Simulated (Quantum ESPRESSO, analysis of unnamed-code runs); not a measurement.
# H_i (+1) in LiBr (Fm-3m): what the highest mode of the displaced atoms depends on (Quantum ESPRESSO)

Aim: to see which settings move the highest mode of the displaced atoms of H_i in LiBr (Fm-3m) at charge +1, by how much and at what price.

Plane-wave DFT in Quantum ESPRESSO 7.5 at the zone centre of each supercell, on GBRV ultrasoft potentials unless a row says otherwise, each set-up with its own host cell. After a relaxation a few atoms at the defect (those nearest to its light atom or its centre) are displaced by ±0.015 Å, the others held, and the harmonic modes are solved from the forces. Times come from shared hosts of several kinds and count the displaced-atom runs alone. These are calculated values, not measurements.

Starting site of the defect: bond centre, by Br. In the base set-up the atom that carries the highest mode (H) ends with Br at 1.69, Br at 1.72, Li at 2.37 and Li at 2.38 Å as nearest neighbours. The structures are local minima reached from one kind of start; other sites or distortions can lie lower, and none is compared here.

**1. Size of the cell**

Images of the defect overlap, and the zone centre samples the host's bands coarsely; both fade as cells grow, though unevenly, since the sampling depends on the cell's shape. All at PBE, 45 Ry.

| host atoms (repeat) | highest modes (cm⁻¹) | highest lies on | atoms displaced | wall time × threads | note |
| --- | --- | --- | --- | --- | --- |
| 54 (11.7 Å) | 1017, 770, 644 | H55, share 0.98 | 5 | 22 min × 4 |  |
| 64 (11.0 Å) | 951, 789, 634 | H65, share 0.98 | 5 | 28 min × 4 |  |

Between 54 and 64 atoms the highest mode of the displaced atoms moves by 67 cm⁻¹; two cells can't show whether it has settled.

**2. Plane-wave cutoff**

Host cell and all else are run anew at each cutoff; differences of energies settle sooner than total energies. 54 host atoms, PBE.

| cutoff (Ry), host volume an atom (Å³) | highest modes (cm⁻¹) | highest lies on | atoms displaced | wall time × threads | note |
| --- | --- | --- | --- | --- | --- |
| 25 (19.31) | 1049, 798, 643 | H55, share 0.98 | 5 | 6.8 min × 4 |  |
| 31 (20.63) | 1023, 774, 645 | H55, share 0.98 | 5 | 11 min × 4 |  |
| 38 (20.89) | 1015, 770, 645 | H55, share 0.98 | 5 | 33 min × 4 |  |
| 45 (20.90) | 1017, 770, 644 | H55, share 0.98 | 5 | 22 min × 4 |  |
| 58 (20.92) | 1019, 769, 644 | H55, share 0.98 | 5 | 33 min × 4 |  |

Against the cutoff it is within about 10 cm⁻¹ of the last value from 31 Ry on. The lowest cutoff compared, 25 Ry, is off by 30 cm⁻¹. Its host cell is 8 % smaller than at the highest, so the spread mixes the basis error with a changed crystal.

**3. Functional**

Each functional has its own host cell and relaxed structures. 54 host atoms.

| functional | highest modes (cm⁻¹) | highest lies on | atoms displaced | wall time × threads | note |
| --- | --- | --- | --- | --- | --- |
| PBE | 1017, 770, 644 | H55, share 0.98 | 5 | 22 min × 4 |  |
| LDA | 1165, 790, 614 | H55, share 0.98 | 5 | 17 min × 4 |  |

The functionals span 147 cm⁻¹, from PBE (1017) to LDA (1165).

**4. Potentials**

Other sets of potentials, each at the cutoff given and in its own relaxed host cell, with the same functional and 54 host atoms.

| potentials (cutoff in Ry; host volume an atom, Å³) | highest modes (cm⁻¹) | highest lies on | atoms displaced | wall time × threads | note |
| --- | --- | --- | --- | --- | --- |
| PseudoDojo 0.4.1 SR PBE standard (74; 20.90) | 986, 772, 647 | H55, share 0.98 | 5 | 33 min × 4 |  |
| JTH 2.0 PBE (40; 20.88) | 986, 773, 646 | H55, share 0.98 | 5 | 11 min × 4 |  |
| GBRV 1.5 (45; 20.90) | 1017, 770, 644 | H55, share 0.98 | 5 | 22 min × 4 |  |

In the highest mode of the displaced atoms the rows differ by up to 31 cm⁻¹. The cutoffs of the other sets were not varied, so one may be too low; that error, in the host cell too, is part of the difference.

**5. Results**

| Quantity | Value |
| --- | --- |
| spread over the cutoffs | 34 cm⁻¹ |
| spread over these functionals | 147 cm⁻¹ |
| spread over the potentials at these cutoffs | 31 cm⁻¹ |

**Reading.** Among the rows shown, the highest mode of the displaced atoms spans, largest first: the local or semilocal functional (147 cm⁻¹), the cell (size and shape) (67 cm⁻¹), the cutoff (34 cm⁻¹) and the potentials with their cutoffs (31 cm⁻¹). Each range rests on a few rows, one of which can set it, so near ranges are not ranked by this. Harmonic modes with the far atoms held. The modes aren't set against the host's spectrum here; a mode inside it is discrete only because the far atoms are held. 2 more set-ups of this series ran and are not shown (cell of 32 atoms, cell of 90 atoms): failed, did not pass the tests of state used here, repeated a row, stood alone in its kind, or finished and is held back. With them the ranges can be wider and the order can change.

Measured cost of this study's runs, whether or not they are used above (Quantum ESPRESSO's pw.x), on shared hosts:

| run | level | formula | atoms | charge | k-mesh | cutoff | hardware | runs | wall time |
| --- | --- | --- | --- | --- | --- | --- | --- | --- | --- |
| cell relaxation | PBE | LiBr | 2 | 0 | 7×7×7 | 517 eV | 4 MPI ranks of Intel Xeon Platinum 8175M at 2.50GHz (Skylake/Cascade Lake) | 1 | 25 s |
| relaxation of atoms | PBE | Li27HBr27 | 55 | +1 | – | 517 eV | 4 MPI ranks of Intel Xeon Platinum 8175M at 2.50GHz (Skylake/Cascade Lake) | 1 | 69 min |
| SCF | PBE | Li27HBr27 | 55 | +1 | – | 517 eV | 4 MPI ranks of Intel Xeon Platinum 8175M at 2.50GHz (Skylake/Cascade Lake) | 30 | 57 to 76 s each |
| cell relaxation | PBE | LiBr | 2 | 0 | 7×7×7 | 421.8 eV to 789.1 eV | 4 MPI ranks of Arm Neoverse V1 | 4 | 6.7 to 22 s each |
| relaxation of atoms | PBE | Li27HBr27; Li32HBr32 | 55 to 65 | +1 | – | 421.8 eV to 789.1 eV | 4 MPI ranks of Arm Neoverse V1 | 4 | 22 to 69 min each |
| SCF | PBE | Li27HBr27; Li32HBr32 | 55 to 65 | +1 | – | 421.8 eV to 789.1 eV | 4 MPI ranks of Arm Neoverse V1 | 120 | 19 to 80 s each |
| cell relaxation | PBE | LiBr | 2 | 0 | 7×7×7 | 489.8 eV | 4 MPI ranks of Arm Neoverse V2 | 1 | 7.5 s |
| relaxation of atoms | PBE | Li27HBr27 | 55 | +1 | – | 544.2 eV | 4 MPI ranks of Arm Neoverse V2 | 1 | 21 min |
| SCF | PBE | Li27HBr27 | 55 | +1 | – | 544.2 eV | 4 MPI ranks of Arm Neoverse V2 | 30 | 20 to 25 s each |
| cell relaxation | PBE | LiBr | 2 | 0 | 7×7×7 | 1006.8 eV | 4 MPI ranks of Intel Xeon Platinum 8259CL at 2.50GHz (Skylake/Cascade Lake) | 1 | 19 s |
| relaxation of atoms | PBE | Li27HBr27 | 55 | +1 | – | 1006.8 eV | 4 MPI ranks of Intel Xeon Platinum 8259CL at 2.50GHz (Skylake/Cascade Lake) | 1 | 70 min |
| SCF | PBE | Li27HBr27 | 55 | +1 | – | 1006.8 eV | 4 MPI ranks of Intel Xeon Platinum 8259CL at 2.50GHz (Skylake/Cascade Lake) | 30 | 56 to 75 s each |
| cell relaxation | PBE | LiBr | 2 | 0 | 7×7×7 | 340.1 eV | 4 MPI ranks of Intel Xeon Platinum 8375C at 2.90GHz (Ice Lake) | 1 | 5.3 s |
| relaxation of atoms | PBE | Li27HBr27 | 55 | +1 | – | 340.1 eV | 4 MPI ranks of Intel Xeon Platinum 8375C at 2.90GHz (Ice Lake) | 1 | 11 min |
| SCF | PBE | Li27HBr27 | 55 | +1 | – | 340.1 eV | 4 MPI ranks of Intel Xeon Platinum 8375C at 2.90GHz (Ice Lake) | 30 | 12 to 16 s each |
| cell relaxation | LDA | LiBr | 2 | 0 | 7×7×7 | 612.3 eV | 4 MPI ranks of Arm Neoverse V1 | 1 | 10 s |
| relaxation of atoms | LDA | Li27HBr27 | 55 | +1 | – | 612.3 eV | 4 MPI ranks of Arm Neoverse V1 | 1 | 34 min |
| SCF | LDA | Li27HBr27 | 55 | +1 | – | 612.3 eV | 4 MPI ranks of Arm Neoverse V1 | 30 | 29 to 40 s each |

[Hosts, paths, dates, database ids (printed as entryN), source tags and the programs' standing remarks are cut or masked in the printed files.]
